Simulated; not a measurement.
## The substitutional impurity Y_In in In2O3 (R-3c) at charge 0

Wanted: the geometry of Y_In at charge 0 in In2O3 (R-3c), and the states that it brings. We take a cell of 80 host atoms with 1 In taken out and 1 Y put in.

Calculated with an electronic-structure code; plane-wave PAW DFT, r2SCAN; relaxation and single points of a defect supercell.

## Step 1: Starting point

The cell holds 80 atoms: 31 In, 1 Y and 48 O. Its edges and angles: a = 11.607 Å, b = 11.607 Å, c = 11.607 Å, α = 56.7°, β = 56.7°, γ = 56.7°. It derives from In2O3 (space group R-3c). Nearest the centre at fractional (0.429, 0.429, 0.429): Y2 at 0.00 Å, O50 at 2.13 Å, O28 at 2.13 Å, O19 at 2.13 Å, O27 at 2.26 Å, O16 at 2.26 Å, O45 at 2.26 Å, In1 at 3.12 Å.

Coordinates:

```xyz
80
Lattice="5.5087 3.1804 9.7090 -5.5087 3.1804 9.7090 0.0000 -6.3609 9.7090" Properties=species:S:1:pos:R:3 pbc="T T T"
In    0.0000    0.0000    9.3634
Y     0.0000    0.0000   12.4819
In    0.0000    0.0000    5.2001
In    0.0000    0.0000    2.0816
O    -1.9374   -0.1753    6.0681
O     0.8169    1.7655    6.0681
O     1.1205   -1.5902    6.0681
O     1.9374    0.1753    8.4954
O    -1.1205    1.5902    8.4954
O    -0.8169   -1.7655    8.4954
In    0.0000   -3.1804   14.2179
In    0.0000   -3.1804   17.3364
In    0.0000   -3.1804   10.0546
In    0.0000   -3.1804    6.9361
O    -1.9374   -3.3557   10.9226
O     0.8169   -1.4149   10.9226
O     1.1205   -4.7707   10.9226
O     1.9374   -3.0052   13.3499
O    -1.1205   -1.5902   13.3499
O    -0.8169   -4.9460   13.3499
In   -2.7543    1.5902   14.2179
In   -2.7543    1.5902   17.3364
In   -2.7543    1.5902   10.0546
In   -2.7543    1.5902    6.9361
O    -4.6918    1.4149   10.9226
O    -1.9374    3.3557   10.9226
O    -1.6338    0.0000   10.9226
O    -0.8169    1.7655   13.3499
O    -3.8749    3.1804   13.3499
O    -3.5713   -0.1753   13.3499
In   -2.7543   -1.5902   19.0724
In   -2.7543   -1.5902   22.1909
In   -2.7543   -1.5902   14.9091
In   -2.7543   -1.5902   11.7906
O    -4.6918   -1.7655   15.7771
O    -1.9374    0.1753   15.7771
O    -1.6338   -3.1804   15.7771
O    -0.8169   -1.4149   18.2044
O    -3.8749    0.0000   18.2044
O    -3.5713   -3.3557   18.2044
In    2.7543    1.5902   14.2179
In    2.7543    1.5902   17.3364
In    2.7543    1.5902   10.0546
In    2.7543    1.5902    6.9361
O     0.8169    1.4149   10.9226
O     3.5713    3.3557   10.9226
O     3.8749    0.0000   10.9226
O     4.6918    1.7655   13.3499
O     1.6338    3.1804   13.3499
O     1.9374   -0.1753   13.3499
In    2.7543   -1.5902   19.0724
In    2.7543   -1.5902   22.1909
In    2.7543   -1.5902   14.9091
In    2.7543   -1.5902   11.7906
O     0.8169   -1.7655   15.7771
O     3.5713    0.1753   15.7771
O     3.8749   -3.1804   15.7771
O     4.6918   -1.4149   18.2044
O     1.6338    0.0000   18.2044
O     1.9374   -3.3557   18.2044
In    0.0000    3.1804   19.0724
In    0.0000    3.1804   22.1909
In    0.0000    3.1804   14.9091
In    0.0000    3.1804   11.7906
O    -1.9374    3.0052   15.7771
O     0.8169    4.9460   15.7771
O     1.1205    1.5902   15.7771
O     1.9374    3.3557   18.2044
O    -1.1205    4.7707   18.2044
O    -0.8169    1.4149   18.2044
In    0.0000    0.0000   23.9269
In    0.0000    0.0000   27.0454
In    0.0000    0.0000   19.7636
In    0.0000    0.0000   16.6451
O    -1.9374   -0.1753   20.6316
O     0.8169    1.7655   20.6316
O     1.1205   -1.5902   20.6316
O     1.9374    0.1753   23.0589
O    -1.1205    1.5902   23.0589
O    -0.8169   -1.7655   23.0589
```

The host's dielectric constants go in as inputs: (5.22, 5.22, 4.98) for the electrons alone, (12.14, 12.14, 15.15) with the ions, computed on the host (DFPT, PBEsol, on the r2SCAN cell), and a cell off the functional's own equilibrium shifts the ionic part.

The cell's shortest repeat is 11.0 Å.

## Step 2: Geometry, r2SCAN

Random displacements of about 0.05 Å break the site symmetry at the start, so that the relaxation can reach a distorted minimum if there is one. Forces are taken at one point at (¼, ¼, ¼).

Input file q0.relax/input.yaml:

```yaml
crystal:
  lattice:
    - [2.75434774, 1.59022343, 4.85449674]
    - [-2.75434774, 1.59022343, 4.85449674]
    - [0.0, -3.1804468, 4.85449676]
  atoms:
    - { symbol: In, position: [0.64293421, 0.64293421, 0.64293421] }
    - { symbol: In, position: [0.85706579, 0.85706579, 0.85706579] }
    - { symbol: In, position: [0.35706579, 0.35706579, 0.35706579] }
    - { symbol: In, position: [0.14293421, 0.14293421, 0.14293421] }
    - { symbol: O, position: [0.04658888, 0.75, 0.45341112] }
    - { symbol: O, position: [0.75, 0.45341112, 0.04658888] }
    - { symbol: O, position: [0.45341112, 0.04658888, 0.75] }
    - { symbol: O, position: [0.95341112, 0.25, 0.54658888] }
    - { symbol: O, position: [0.54658888, 0.95341112, 0.25] }
    - { symbol: O, position: [0.25, 0.54658888, 0.95341112] }
  supercell: [2, 2, 2]
  defects: [{ substitution: { at: 1, symbol: "Y" } }]
basis:
  ecutwfc: 500
  xc_grid: 2
hamiltonian:
  xc: r2scan
  pseudopotentials: { kind: paw, paw: { folder: soft_1 } }
kpoints:
  mp_grid: { grid: [1, 1, 1], shift: [0.25, 0.25, 0.25] }
scf:
  occupations: { method: fixed }
  max_iter: 60
output:
  forces: true
  charged_corrections:
    epsilon: [5.22, 5.22, 4.98]
    static_epsilon: [12.14, 12.14, 15.15]
relax:
  f_tol: 0.02
  max_steps: 80
  random_displacement: { amplitude: 0.05, seed: 3823 }
checkpoint:
  write: "../q0.relax.run"
  compress: false
  write_wavefunctions: true
  write_every: 100000
```

Run with:

```
> dft run input.yaml --threads 4 --pin off --max-ram 15073MiB --backend cpu --events-out ev --progress --plain --runs-dir out
```

Numbers of over 12 decimals in the logs are rounded to 6 here.

What it wrote:

```text
[... repeated set-up lines and file paths are left out, and long positions are rounded to six places ...]
Engine: dft, aarch64-unknown-linux-gnu
Pseudopotentials: kind: paw
Pseudopotential: In, paw, valence charge 13, recommended cutoff 500 eV (meta_gga), soft_1/In.paw
Pseudopotential: Y, paw, valence charge 11, recommended cutoff 500 eV (meta_gga), soft_1/Y.paw
Pseudopotential: O, paw, valence charge 6, recommended cutoff 500 eV (meta_gga), soft_1/O.paw
Functional definition: r2SCAN
  parameter k0 = 0.174
  parameter k1 = 0.065
  parameter a1 = 4.9479
  exchange = r2scan_x(k0 = k0, k1 = k1, a1 = a1)
  correlation = r2scan_c
Crystal: 80 atoms, lattice volume = 1020.616 Å³
Basis set: ecut = 500 eV, 25859 PW (Γ), exchange–correlation on 180×180×180 points (8 copies of the dense FFT grid, shifted against one another)
Bands: 431, of which v1, the nominal top of the filled ones, is band 351 counted from 1 (350 counted from 0)
Symmetry: 1 space group operations
k-points: 1
Non-local potential: In, projectors of the file, l = 0: 2, l = 1: 2, l = 2: 2, l = 3: 1
Non-local potential: Y, projectors of the file, l = 0: 3, l = 1: 2, l = 2: 2, l = 3: 1
Non-local potential: O, projectors of the file, l = 0: 2, l = 1: 2, l = 2: 1
PAW form: soft (Blöchl's): semilocal exchange-correlation on the pseudo side does not see the compensation charge
PAW frozen core: In, regenerated for the run's functional (the file was generated under x = pbe(κ = 0.804, μ = 0.219515), c = pbe(β = 0.066725))
PAW frozen core: Y, regenerated for the run's functional (the file was generated under x = pbe(κ = 0.804, μ = 0.219515), c = pbe(β = 0.066725))
PAW frozen core: O, regenerated for the run's functional (the file was generated under x = pbe(κ = 0.804, μ = 0.219515), c = pbe(β = 0.066725))
PAW one-centre angular grid: In, 590 points (default); XC on 160 Gauss nodes
PAW one-centre angular grid: Y, 590 points (default); XC on 160 Gauss nodes
PAW one-centre angular grid: O, 302 points (default); XC on 160 Gauss nodes
Initial density: superposition of atomic densities (chi_scale 0.1, normalization cell, long waves kept (reshape's long-wave potential 0.11 eV rms))
Initial wavefunctions: pseudopotential atomic-orbital guess
Functional: x = r2scan, c = r2scan; τ floored in thin density (d = 2e-4 eV/Å³)
SCF iter   1: F=—  HF=-205150.168874 eV  |F-HF|=—  |Δ(HF+E_count)|=         —  Δρ=7.38e-2  dr2=4.37e1  dr2_τ=3.98e0  ethr=3.10e-3  ⟨swp⟩=4.0  Hψ=1239  notcnv=0  defer=78
preconditioner: auto → Resta (q_TF=auto, 2.563 Å⁻¹)  ε∞=4.0  [insulator: Δε(μ)=2.247 eV  Ē_g=17.665 eV  n_scr=294 (ndim 8)  ℏωp=30.8 eV  f_vac=0.000  ε∞_Penn≈4.0]
SCF iter   2: F=—  HF=-205144.827644 eV  |F-HF|=—  |Δ(HF+E_count)|=    5.34e0  Δρ=3.86e-2  dr2=1.09e1  dr2_τ=5.08e-1  ethr=3.10e-3  ⟨swp⟩=2.0  Hψ=823  notcnv=0  defer=76
SCF iter   3: F=—  HF=-205144.209015 eV  |F-HF|=—  |Δ(HF+E_count)|=   6.19e-1  Δρ=8.34e-3  dr2=8.60e-1  dr2_τ=8.66e-2  ethr=1.55e-3  ⟨swp⟩=3.0  Hψ=714  notcnv=0  defer=78
SCF iter   4: F=—  HF=-205144.136654 eV  |F-HF|=—  |Δ(HF+E_count)|=   7.24e-2  Δρ=3.66e-3  dr2=9.73e-2  dr2_τ=1.29e-2  ethr=1.23e-4  ⟨swp⟩=2.0  Hψ=806  notcnv=0  defer=78
SCF iter   5: F=—  HF=-205144.145338 eV  |F-HF|=—  |Δ(HF+E_count)|=   8.68e-3  Δρ=1.20e-3  dr2=1.25e-2  dr2_τ=1.08e-3  ethr=1.39e-5  ⟨swp⟩=2.0  Hψ=712  notcnv=0  defer=78
SCF iter   6: F=—  HF=-205144.147288 eV  |F-HF|=—  |Δ(HF+E_count)|=   1.95e-3  Δρ=7.71e-4  dr2=5.03e-3  dr2_τ=5.80e-4  ethr=1.79e-6  ⟨swp⟩=2.0  Hψ=712  notcnv=0  defer=78
SCF iter   7: F=—  HF=-205144.147942 eV  |F-HF|=—  |Δ(HF+E_count)|=   6.54e-4  Δρ=1.15e-4  dr2=1.30e-4  dr2_τ=1.10e-5  ethr=7.17e-7  ⟨swp⟩=2.0  Hψ=706  notcnv=0  defer=78
SCF iter   8: F=—  HF=-205144.148007 eV  |F-HF|=—  |Δ(HF+E_count)|=   6.49e-5  Δρ=7.20e-5  dr2=4.49e-5  dr2_τ=4.60e-6  ethr=1.85e-8  ⟨swp⟩=2.0  Hψ=710  notcnv=0  defer=78
SCF iter   9: F=-205144.148000 eV  HF=-205144.148001 eV  |F-HF|=3.04e-7  |Δ(HF+E_count)|=   6.58e-6  Δρ=1.84e-5  dr2=3.38e-6  dr2_τ=2.82e-7  ethr=1.42e-9  ⟨swp⟩=2.0  Hψ=1482  notcnv=0
SCF 1 converged in 9 iterations: F = -205144.148000 eV  dr2 = 3.38e-6
  greatest PAW one-centre occupation: 0.997 electrons in one spin orbital (limit 2), on the Y atom at site 1 (counted from 0), in its partial waves of l = 0
relax step   1: F+E_penalty+E_count = -205144.14800028 eV  Δ(F+E_penalty+E_count) = +0.000e0 eV  max|allowed force component| = 1.497e0 eV/Å  Δτ_max = 0.0000 Å  (9 SCF iters, dr2 threshold 1.00e-5 eV, accepted)
[... the SCF cycles and remarks between the steps are left out from here to the last step ...]
relax step   2: F+E_penalty+E_count = -205145.39901843 eV  Δ(F+E_penalty+E_count) = -1.251e0 eV  max|allowed force component| = 5.121e-1 eV/Å  Δτ_max = 0.1463 Å  (7 SCF iters, dr2 threshold 1.00e-4 eV, accepted)
relax step   3: F+E_penalty+E_count = -205145.70871736 eV  Δ(F+E_penalty+E_count) = -3.097e-1 eV  max|allowed force component| = 9.529e-2 eV/Å  Δτ_max = 0.0583 Å  (7 SCF iters, dr2 threshold 1.64e-5 eV, accepted)
relax step   4: F+E_penalty+E_count = -205145.71156598 eV  Δ(F+E_penalty+E_count) = -2.849e-3 eV  max|allowed force component| = 2.299e-2 eV/Å  Δτ_max = 0.0084 Å  (6 SCF iters, dr2 threshold 5.67e-7 eV, accepted)
SCF iter   1: F=—  HF=-205145.709967 eV  |F-HF|=—  |Δ(HF+E_count)|=         —  Δρ=1.12e-4  dr2=8.84e-5  dr2_τ=6.55e-4  ethr=1.17e-7  ⟨swp⟩=4.0  Hψ=966  notcnv=0  defer=78
SCF iter   2: F=—  HF=-205145.711637 eV  |F-HF|=—  |Δ(HF+E_count)|=   1.67e-3  Δρ=4.56e-5  dr2=1.20e-5  dr2_τ=1.43e-6  ethr=1.26e-8  ⟨swp⟩=2.0  Hψ=819  notcnv=0  defer=71
SCF iter   3: F=—  HF=-205145.711638 eV  |F-HF|=—  |Δ(HF+E_count)|=   6.53e-7  Δρ=1.49e-5  dr2=1.73e-6  dr2_τ=2.32e-7  ethr=1.71e-9  ⟨swp⟩=2.0  Hψ=711  notcnv=0  defer=71
SCF iter   4: F=—  HF=-205145.711638 eV  |F-HF|=—  |Δ(HF+E_count)|=   5.60e-7  Δρ=6.62e-6  dr2=3.76e-7  dr2_τ=4.61e-8  ethr=2.47e-10  ⟨swp⟩=2.0  Hψ=711  notcnv=0  defer=71
SCF iter   5: F=-205145.711638 eV  HF=-205145.711638 eV  |F-HF|=5.15e-9  |Δ(HF+E_count)|=   2.89e-8  Δρ=1.44e-6  dr2=2.82e-8  dr2_τ=1.78e-9  ethr=1.42e-11  ⟨swp⟩=4.0  Hψ=1279  notcnv=0
SCF 5 converged in 5 iterations: F = -205145.711638 eV  dr2 = 2.82e-8
relax step   5: F+E_penalty+E_count = -205145.71163845 eV  Δ(F+E_penalty+E_count) = -7.247e-5 eV  max|allowed force component| = 2.067e-3 eV/Å  Δτ_max = 0.0019 Å  (5 SCF iters, accepted)
NSCF: frozen V_eff on 1 k-points
the band table was solved once a step of the walk had ended and its energy, with any forces and stress, was formed, with the checks that follow a solve (1702 applications of the Hamiltonian). They found nothing against the state; [...]
iter 1 solved again at ethr=4.07e-12 eV; its pass at ethr=3.10e-3 eV (dr2=2.86e-8 eV) is discarded
SCF iter   1: F=—  HF=-205145.711638 eV  |F-HF|=—  |Δ(HF+E_count)|=         —  Δρ=1.44e-6  dr2=2.81e-8  dr2_τ=1.78e-9  ethr=4.07e-12  ⟨swp⟩=2.0  Hψ=1546  notcnv=0
SCF iter   2: F=-205145.711638 eV  HF=-205145.711638 eV  |F-HF|=1.16e-9  |Δ(HF+E_count)|=  5.82e-11  Δρ=8.13e-7  dr2=9.39e-9  dr2_τ=4.04e-10  ethr=4.01e-12  ⟨swp⟩=3.0  Hψ=950  notcnv=0
SCF 6 converged in 2 iterations: F = -205145.711638 eV  dr2 = 9.39e-9
NSCF: frozen V_eff on 1 k-points
the band table was solved once a step of the walk had ended and its energy, with any forces and stress, was formed, with the checks that follow a solve (1200 applications of the Hamiltonian). They found nothing against the state; [...]
SCF converged after 2 iterations
Free energy (F): -205145.711638 eV
Harris-Foulkes:  -205145.711638 eV  (|F-HF|=1.16e-9)
Internal energy: -205145.711638 eV  (E = F + TS)
E sigma→0 (E₀):  -205145.711638 eV
Fermi energy:    8.489484 eV
--- Per-component energies (eV) ---
  E_band       = -275.641255
  E_kinetic    = 15313.341725
  E_local      = -44806.856899  (includes V_loc(G=0)·N_el)
  E_nonlocal   = 12757.813190
  E_hartree    = 17630.725815
  E_xc         = -7611.600439
  E_vxc        = -7992.315986  (∫ρ·V_xc dr)
  E_paw        = -142211.335750  (= ΣΔE_a)
  E_vpaw       = -11321.712829  (= ΣTr[D̂ρ^β])
  E_aug_tail   = 0.009628  (compensation charges beyond the density's cutoff)
  E_vtau       = 512.627528  (kinetic-family band-sum trace: ∫τ·v_τ [+ j·A + Jᵃ·Aᵃ] dr)
  E_ewald      = -56246.053819
  E_core_change = 28.244910  (= ΣΔE_core)
  E_smearing   = -0.000000  (= −TS)
  E_closure    = -0.000000  (closes the sum)
  Σ components = -205145.711638   (vs F -205145.711638, Δ=0.00e0)
--- Forces (eV/Å), atoms counted from 1 ---
  atom   1  In    -0.00000152     0.00002796    -0.00195422
  atom   2  Y      0.00000508    -0.00000275     0.00199805
  [... 13 atoms left out ...]
  atom  16  O     -0.00001956    -0.00037448     0.00051659
  [... 2 atoms left out ...]
  atom  19  O      0.00066897     0.00106123    -0.00117135
  [... 7 atoms left out ...]
  atom  27  O     -0.00028278     0.00023524     0.00046816
  atom  28  O      0.00040476    -0.00082517    -0.00094961
  [... 5 atoms left out ...]
  atom  34  In     0.00043195     0.00032039     0.00018744
  [... 10 atoms left out ...]
  atom  45  O      0.00025736     0.00016373     0.00034696
  [... 4 atoms left out ...]
  atom  50  O     -0.00113708     0.00007612    -0.00102133
  [... 13 atoms left out ...]
  atom  64  In     0.00000572    -0.00066607     0.00012624
  [... 16 atoms left out ...]
  max |Σ_I F_I| component: 1.01e-3 eV/Å
--- Band table (eV) ---
  k-point 0: bands = ["-32.0850", "-12.0685", "-12.0685", "-11.9656", [... 423 left out ...] "19.5955", "19.6387", "19.6764", "19.8117"]
--- Relaxed structure (5 steps of the walk, 5 accepted, 0 SCFs on fresh bases) ---
  F+E_penalty+E_count = -205145.71163845 eV   max|allowed force component| = 2.067e-3 eV/Å
  atoms:
    - { symbol: In, position: [0.321591, 0.320478, 0.321109] }
    - { symbol: Y, position: [0.430825, 0.429709, 0.430348] }
    [... 13 atoms left out ...]
    - { symbol: O, position: [0.376836, 0.222009, 0.523299] }
    [... 2 atoms left out ...]
    - { symbol: O, position: [0.267200, 0.476503, 0.633052] }
    [... 7 atoms left out ...]
    - { symbol: O, position: [0.223127, 0.522666, 0.376352] }
    - { symbol: O, position: [0.477620, 0.632412, 0.266725] }
    [... 5 atoms left out ...]
    - { symbol: In, position: [0.068755, 0.571374, 0.573239] }
    [... 10 atoms left out ...]
    - { symbol: O, position: [0.523782, 0.375720, 0.222646] }
    [... 4 atoms left out ...]
    - { symbol: O, position: [0.633533, 0.266087, 0.477133] }
    [... 13 atoms left out ...]
    - { symbol: In, position: [0.572487, 0.572609, 0.068275] }
    [... 16 atoms left out ...]
```

The job ended after 4.6 min (4 threads of Arm Neoverse V1, shared host; peak memory 3.7 GiB; 17 min of CPU time).

Relaxation path:

| step | energy less that of the first step (eV) | largest force component (eV/Å) |
| --- | --- | --- |
| 1 | 0.0000 | 1.4966 |
| 2 | -1.2510 | 0.5121 |
| 3 | -1.5607 | 0.0953 |
| 4 | -1.5636 | 0.0230 |
| 5 | -1.5636 | 0.0021 |

The atoms that moved most (Å, from the sites as typed, ahead of the random displacement, the mean shift of all atoms taken out):

| atom | dx | dy | dz | length |
| --- | --- | --- | --- | --- |
| O19 | -0.039 | -0.071 | 0.019 | 0.083 |
| O50 | 0.081 | 0.002 | 0.019 | 0.083 |
| O28 | -0.042 | 0.069 | 0.019 | 0.083 |
| Y2 | 0.000 | 0.000 | 0.053 | 0.053 |
| O16 | 0.030 | -0.009 | -0.026 | 0.041 |
| O27 | -0.022 | -0.021 | -0.026 | 0.041 |
| O45 | -0.007 | 0.030 | -0.026 | 0.041 |
| In41 | 0.024 | 0.012 | 0.016 | 0.031 |

The largest force component ends at 0.0021 eV/Å, within the tolerance of 0.02 eV/Å. The energy fell by 1.56 eV, counted from the randomly displaced start.

Neighbours of Y2 at the end:

| atom | distance (Å) |
| --- | --- |
| O28 | 2.190 |
| O50 | 2.190 |
| O19 | 2.190 |
| O45 | 2.330 |
| O16 | 2.330 |
| O27 | 2.330 |
| In1 | 3.182 |
| In34 | 3.295 |
| In54 | 3.295 |
| In64 | 3.295 |

(Part 1 of 2 ends here.)

[Logs are printed without paths, hosts, clocks, repeated set-up lines and the standing remarks that a program may print on its own settings, such as how far it seeks lower states.]

[Hosts, paths, dates, database ids (printed as entryN), source tags and the programs' standing remarks are cut or masked in the printed files.]

[A defect's name tells the site on which it was built; relaxed atoms can leave that site.]

[For some hosts the program warned that the k-mesh of the response run may be too coarse for force constants and the static dielectric constant; such warnings are not shown here.]
